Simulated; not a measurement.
## The hydrogen interstitial H_i (12-fold void) in MgAl2C2 (P-3m1) at charge −1

Wanted: the geometry of H_i (12-fold void) at charge −1 in MgAl2C2 (P-3m1), and the states that it brings. We take a cell of 90 host atoms with 1 H put in.

Calculated with an electronic-structure code; plane-wave PAW DFT, LDA; relaxation and single points of a defect supercell at fixed charge in a uniform background.

### Step 1. Set-up

The cell holds 91 atoms: 18 Mg, 36 Al, 36 C and 1 H. Cell: a = 10.041 Å, b = 10.041 Å, c = 11.411 Å, α = 90.0°, β = 90.0°, γ = 120.0°. It derives from MgAl2C2 (space group P-3m1). Nearest the centre at fractional (0.667, 0.667, 0.250): H91 at 0.00 Å, Al82 at 2.11 Å, Al83 at 2.11 Å, Al73 at 2.11 Å, Al52 at 2.11 Å, Al42 at 2.11 Å, Al43 at 2.11 Å, C85 at 2.34 Å. The cell carries charge −1.

Known beforehand: the electronic dielectric constant, (7.46, 7.46, 8.63), and the static one, (15.88, 15.88, 30.78), computed on the host (DFPT, LDA).

The cell's shortest repeat is 10.0 Å.

### Step 2. Relaxation, LDA

Random displacements of about 0.05 Å break the site symmetry at the start, so that the relaxation can reach a distorted minimum if there is one. Forces are taken at the zone centre alone. The cell holds 1 electron more than the neutral one, with a uniform background that keeps it neutral on the whole.

Contents of qm1.relax/input.yaml:

```yaml
crystal:
  lattice:
    - [3.34697889, 0.0, 0.0]
    - [-1.67348944, 2.89856874, 0.0]
    - [0.0, 0.0, 5.70527644]
  atoms:
    - { symbol: Mg, position: [0.0, 0.0, 0.0] }
    - { symbol: Al, position: [0.66666667, 0.33333333, 0.34951232] }
    - { symbol: Al, position: [0.33333333, 0.66666667, 0.65048768] }
    - { symbol: C, position: [0.33333333, 0.66666667, 0.26893359] }
    - { symbol: C, position: [0.66666667, 0.33333333, 0.73106641] }
  supercell: [3, 3, 2]
  defects:
    - { interstitial: { symbol: H, position: [0.666667, 0.666667, 0.25] } }
total_charge: -1
basis:
  ecutwfc: 420
  xc_grid: 2
hamiltonian:
  xc: lda
kpoints:
  mp_grid: { grid: [1, 1, 1] }
scf:
  occupations: { method: fixed }
  max_iter: 60
output:
  forces: true
  charged_corrections:
    epsilon: [7.46, 7.46, 8.63]
    static_epsilon: [15.88, 15.88, 30.78]
relax:
  f_tol: 0.02
  max_steps: 80
  random_displacement: { amplitude: 0.05, seed: 231 }
checkpoint:
  write: "../qm1.relax.run"
  compress: false
  write_wavefunctions: true
  write_every: 100000
```

Command:

```bash
dft run input.yaml --threads 4 --pin off --max-ram 6594MiB --backend cpu --events-out ev --progress --plain --runs-dir out
```

Numbers of over 12 decimals in the logs are rounded to 6 here.

Output:

```text
[... repeated set-up lines and file paths are left out, and long positions are rounded to six places ...]
Engine: dft, aarch64-unknown-linux-gnu
Pseudopotentials: kind: paw
Pseudopotential: Mg, paw, valence charge 10, recommended cutoff 420 eV (normal), Mg.paw
Pseudopotential: Al, paw, valence charge 3, recommended cutoff 420 eV (normal), Al.paw
Pseudopotential: C, paw, valence charge 4, recommended cutoff 420 eV (normal), C.paw
Pseudopotential: H, paw, valence charge 1, recommended cutoff 420 eV (normal), H.paw
Functional definition: SPW92
  exchange = slater_x
  correlation = pw_c
Crystal: 91 atoms, lattice volume = 996.290 Å³
Basis set: ecut = 420 eV, 19551 PW (Γ), exchange–correlation on 144×144×160 points (8 copies of the dense FFT grid, shifted against one another)
Bands: 308, of which v1, the nominal top of the filled ones, is band 217 counted from 1 (216 counted from 0)
Symmetry: 1 space group operations
k-points: 1
Non-local potential: Mg, projectors of the file, l = 0: 3, l = 1: 2, l = 2: 1
Non-local potential: Al, projectors of the file, l = 0: 2, l = 1: 2, l = 2: 1
Non-local potential: C, projectors of the file, l = 0: 2, l = 1: 2, l = 2: 1
Non-local potential: H, projectors of the file, l = 0: 2, l = 1: 1
PAW form: soft (Blöchl's): semilocal exchange-correlation on the pseudo side does not see the compensation charge
PAW frozen core: Mg, regenerated for the run's functional, and the local potential with it (the file was generated under x = pbe(κ = 0.804, μ = 0.219515), c = pbe(β = 0.066725))
PAW frozen core: Al, regenerated for the run's functional, and the local potential with it (the file was generated under x = pbe(κ = 0.804, μ = 0.219515), c = pbe(β = 0.066725))
PAW frozen core: C, regenerated for the run's functional, and the local potential with it (the file was generated under x = pbe(κ = 0.804, μ = 0.219515), c = pbe(β = 0.066725))
PAW one-centre angular grid: Mg, 110 points (default); XC on 64 Gauss nodes
PAW one-centre angular grid: Al, 110 points (default); XC on 64 Gauss nodes
PAW one-centre angular grid: C, 110 points (default); XC on 64 Gauss nodes
PAW one-centre angular grid: H, 110 points (default); XC on 64 Gauss nodes
Initial density: superposition of atomic densities (neutral atoms scaled as one to the charged cell's electrons: chi_scale 0, normalization atom), corrected by the library's trained network
Initial wavefunctions: pseudopotential atomic-orbital guess
Functional: x = slater, c = lda
SCF iter   1: F=—  HF=-61447.170495 eV  |F-HF|=—  |Δ(HF+E_count)|=         —  Δρ=1.05e-2  dr2=1.86e0  ethr=1.77e-3  ⟨swp⟩=4.0  Hψ=938  notcnv=0  defer=89
preconditioner: auto → Resta (q_TF=auto, 2.375 Å⁻¹)  ε∞=4.7  [insulator: Δε(μ)=2.332 eV  Ē_g=10.472 eV  n_scr=224 (ndim 8)  ℏωp=20.0 eV  f_vac=0.000  ε∞_Penn≈4.7]
SCF iter   2: F=—  HF=-61446.621652 eV  |F-HF|=—  |Δ(HF+E_count)|=   5.49e-1  Δρ=4.40e-3  dr2=2.51e-1  ethr=4.28e-4  ⟨swp⟩=4.0  Hψ=519  notcnv=0  defer=89
SCF iter   3: F=—  HF=-61446.544548 eV  |F-HF|=—  |Δ(HF+E_count)|=   7.71e-2  Δρ=1.15e-3  dr2=1.57e-2  ethr=5.79e-5  ⟨swp⟩=3.0  Hψ=362  notcnv=0  defer=89
SCF iter   4: F=—  HF=-61446.540788 eV  |F-HF|=—  |Δ(HF+E_count)|=   3.76e-3  Δρ=4.52e-4  dr2=2.11e-3  ethr=3.61e-6  ⟨swp⟩=2.0  Hψ=426  notcnv=0  defer=89
SCF iter   5: F=—  HF=-61446.540156 eV  |F-HF|=—  |Δ(HF+E_count)|=   6.32e-4  Δρ=8.25e-5  dr2=7.76e-5  ethr=4.85e-7  ⟨swp⟩=2.0  Hψ=387  notcnv=0  defer=88
SCF iter   6: F=-61446.540138 eV  HF=-61446.540141 eV  |F-HF|=2.25e-6  |Δ(HF+E_count)|=   1.49e-5  Δρ=2.57e-5  dr2=6.13e-6  ethr=2.30e-9  ⟨swp⟩=4.0  Hψ=899  notcnv=0
SCF 1 converged in 6 iterations: F = -61446.540138 eV  dr2 = 6.13e-6
  greatest PAW one-centre occupation: 1.000 electrons in one spin orbital (limit 2), on the Mg atom at site 20 (counted from 0), in its partial waves of l = 1
relax step   1: F+E_penalty+E_count = -61446.54013836 eV  Δ(F+E_penalty+E_count) = +0.000e0 eV  max|allowed force component| = 1.914e0 eV/Å  Δτ_max = 0.0000 Å  (6 SCF iters, dr2 threshold 1.00e-5 eV, accepted)
[... the SCF cycles and remarks between the steps are left out from here to the last step ...]
relax step   2: F+E_penalty+E_count = -61448.31223598 eV  Δ(F+E_penalty+E_count) = -1.772e0 eV  max|allowed force component| = 8.840e-1 eV/Å  Δτ_max = 0.0892 Å  (5 SCF iters, dr2 threshold 1.00e-4 eV, accepted)
relax step   3: F+E_penalty+E_count = -61448.78206320 eV  Δ(F+E_penalty+E_count) = -4.698e-1 eV  max|allowed force component| = 1.567e-1 eV/Å  Δτ_max = 0.0508 Å  (5 SCF iters, dr2 threshold 4.88e-5 eV, accepted)
relax step   4: F+E_penalty+E_count = -61448.79713758 eV  Δ(F+E_penalty+E_count) = -1.507e-2 eV  max|allowed force component| = 1.840e-2 eV/Å  Δτ_max = 0.0229 Å  (5 SCF iters, dr2 threshold 1.53e-6 eV, accepted)
iter 1 solved again at ethr=6.55e-11 eV; its pass at ethr=3.10e-3 eV (dr2=2.84e-7 eV) is discarded
SCF iter   1: F=—  HF=-61448.797138 eV  |F-HF|=—  |Δ(HF+E_count)|=         —  Δρ=5.34e-6  dr2=2.84e-7  ethr=6.55e-11  ⟨swp⟩=1.0  Hψ=696  notcnv=0  defer=83
SCF iter   2: F=-61448.797138 eV  HF=-61448.797138 eV  |F-HF|=2.57e-8  |Δ(HF+E_count)|=   2.53e-8  Δρ=3.10e-6  dr2=9.94e-8  ethr=2.30e-11  ⟨swp⟩=2.0  Hψ=752  notcnv=0
SCF 5 converged in 2 iterations: F = -61448.797138 eV  dr2 = 9.94e-8
relax step   5: F+E_penalty+E_count = -61448.79713762 eV  Δ(F+E_penalty+E_count) = -4.067e-8 eV  max|allowed force component| = 1.837e-2 eV/Å  Δτ_max = 0.0000 Å  (2 SCF iters, accepted)
NSCF: frozen V_eff on 1 k-points
the search or the solves at the SCF's close may have found levels that the self-consistency loop had missed (the run counts none). By its estimate they hold under 1e-12 electrons; where the run keeps them, the occupations were computed again with them
the band table was solved once a step of the walk had ended and its energy, with any forces and stress, was formed, with the checks that follow a solve (1393 applications of the Hamiltonian). They found nothing against the state; [...]
SCF converged after 2 iterations
Free energy (F): -61448.797138 eV
Harris-Foulkes:  -61448.797138 eV  (|F-HF|=2.57e-8)
Internal energy: -61448.797138 eV  (E = F + TS)
E sigma→0 (E₀):  -61448.797138 eV
Fermi energy:    8.647686 eV
--- Per-component energies (eV) ---
  E_band       = -4838.744799
  E_kinetic    = 5637.704571
  E_local      = -32681.817835  (includes V_loc(G=0)·N_el)
  E_nonlocal   = 3108.022080
  E_hartree    = 12012.272393
  E_xc         = -3758.232706
  E_vxc        = -4000.523622  (∫ρ·V_xc dr)
  E_paw        = -24148.130129  (= ΣΔE_a)
  E_vpaw       = -926.671840  (= ΣTr[D̂ρ^β])
  E_aug_tail   = -0.001160  (compensation charges beyond the density's cutoff)
  E_ewald      = -21625.590745
  E_core_change = 6.976394  (= ΣΔE_core)
  E_smearing   = -0.000000  (= −TS)
  E_closure    = -0.000000  (closes the sum)
  E_deformation_potential = -17.858809  (in the stress; not in F)
  Σ components = -61448.797138   (vs F -61448.797138, Δ=0.00e0)
--- Forces (eV/Å), atoms counted from 1 ---
  atom   1  Mg     0.00002092    -0.00642146     0.00111207
  atom   2  Al     0.00833336    -0.00022849     0.00077758
  [... 39 atoms left out ...]
  atom  42  Al     0.00231477     0.01297531    -0.00485078
  atom  43  Al     0.01190938     0.00715508     0.00190192
  [... 8 atoms left out ...]
  atom  52  Al     0.00708541    -0.00450421    -0.00369901
  [... 2 atoms left out ...]
  atom  55  C      0.00817636     0.00085477     0.00337049
  [... 17 atoms left out ...]
  atom  73  Al    -0.01547122     0.00583282     0.00272110
  [... 8 atoms left out ...]
  atom  82  Al    -0.01090042    -0.00928022    -0.00312112
  atom  83  Al    -0.00192594    -0.01378165    -0.00096112
  atom  84  C      0.00089426    -0.00600935    -0.00433250
  atom  85  C     -0.00529307    -0.00327261     0.00245938
  [... 5 atoms left out ...]
  atom  91  H      0.00020844    -0.00039397     0.01300178
  max |Σ_I F_I| component: 9.01e-6 eV/Å
--- Charged-cell corrections in eV (Makov–Payne, q = -1.000 e, ε = [15.880, 15.880, 30.780]) ---
  F (periodic)     = -61448.797138  (uncorrected; the corrections below are reported, never added to it)
  E_corr1          = +0.103587  (monopole, q²α_M/2ε̄L, of the cell on which ε is isotropic)
  F Makov-Payne    = -61448.693550  (F + E_corr1; no measured alignment; for a localised charge, not one spread in a band: unchecked)
  no potential alignment in this run, which stands beside a crystal: run the host's input off dft write-host-input, and read the two finished runs by dft place-levels (neither reads a slab, a wire or a sheet, whose cell leaves a vacuum)
--- Band table (eV) ---
  k-point 0: bands = ["-65.7836", "-65.7810", "-65.7367", "-65.7334", [... 300 left out ...] "16.4782", "16.5746", "16.6497", "16.8068"]
--- Relaxed structure (5 steps of the walk, 5 accepted, 0 SCFs on fresh bases) ---
  F+E_penalty+E_count = -61448.79713762 eV   max|allowed force component| = 1.837e-2 eV/Å
  atoms:
    - { symbol: Mg, position: [-0.002411, -0.000702, 0.002273] }
    - { symbol: Al, position: [0.221636, 0.110798, 0.175259] }
    [... 39 atoms left out ...]
    - { symbol: Al, position: [0.558420, 0.451021, 0.176029] }
    - { symbol: Al, position: [0.450653, 0.558613, 0.324526] }
    [... 8 atoms left out ...]
    - { symbol: Al, position: [0.558400, 0.773938, 0.176036] }
    [... 2 atoms left out ...]
    - { symbol: C, position: [0.552431, 0.779910, 0.369205] }
    [... 17 atoms left out ...]
    - { symbol: Al, position: [0.773845, 0.558639, 0.324451] }
    [... 8 atoms left out ...]
    - { symbol: Al, position: [0.881435, 0.773988, 0.175988] }
    - { symbol: Al, position: [0.773756, 0.881678, 0.324488] }
    - { symbol: C, position: [0.779714, 0.893577, 0.131202] }
    - { symbol: C, position: [0.893303, 0.779949, 0.369233] }
    [... 5 atoms left out ...]
    - { symbol: H, position: [0.666093, 0.666347, 0.249912] }
```

It took 24 s on 4 threads of Arm Neoverse V2, shared host; peak memory 1.2 GiB.

Relaxation path:

```
step  energy less that of the first step (eV)  largest force component (eV/Å)
   1                                   0.0000                          1.9138
   2                                  -1.7721                          0.8840
   3                                  -2.2419                          0.1567
   4                                  -2.2570                          0.0184
   5                                  -2.2570                          0.0184
```

The atoms that moved most (Å, from the sites as typed, ahead of the random displacement, the mean shift of all atoms taken out):

```
atom      dx      dy      dz  length
Al52   0.052  -0.030   0.012   0.061
Al42   0.000   0.060   0.012   0.061
Al83   0.000  -0.060  -0.011   0.061
Al82  -0.052  -0.030   0.011   0.061
Al43   0.051   0.030  -0.011   0.060
Al73  -0.051   0.030  -0.012   0.060
 C74   0.038  -0.022  -0.040   0.060
 C44  -0.038  -0.022  -0.040   0.060
```

The largest force component ends at 0.0184 eV/Å, within the tolerance of 0.02 eV/Å. The energy fell by 2.26 eV, counted from the randomly displaced start.

Neighbours of H91 at the end:

```
atom  distance (Å)
Al52         2.053
Al42         2.053
Al82         2.054
Al83         2.057
Al73         2.058
Al43         2.058
 C84         2.396
 C74         2.396
 C44         2.396
 C45         2.399
 C55         2.399
 C85         2.399
```

(Part 1 of 3 ends here.)

[Logs are printed without paths, hosts, clocks, repeated set-up lines and the standing remarks that a program may print on its own settings, such as how far it seeks lower states.]

[Hosts, paths, dates, database ids (printed as entryN), source tags and the programs' standing remarks are cut or masked in the printed files.]

[A defect's name tells the site on which it was built; relaxed atoms can leave that site.]

[For some hosts the program warned that the k-mesh of the response run may be too coarse for force constants and the static dielectric constant; such warnings are not shown here.]
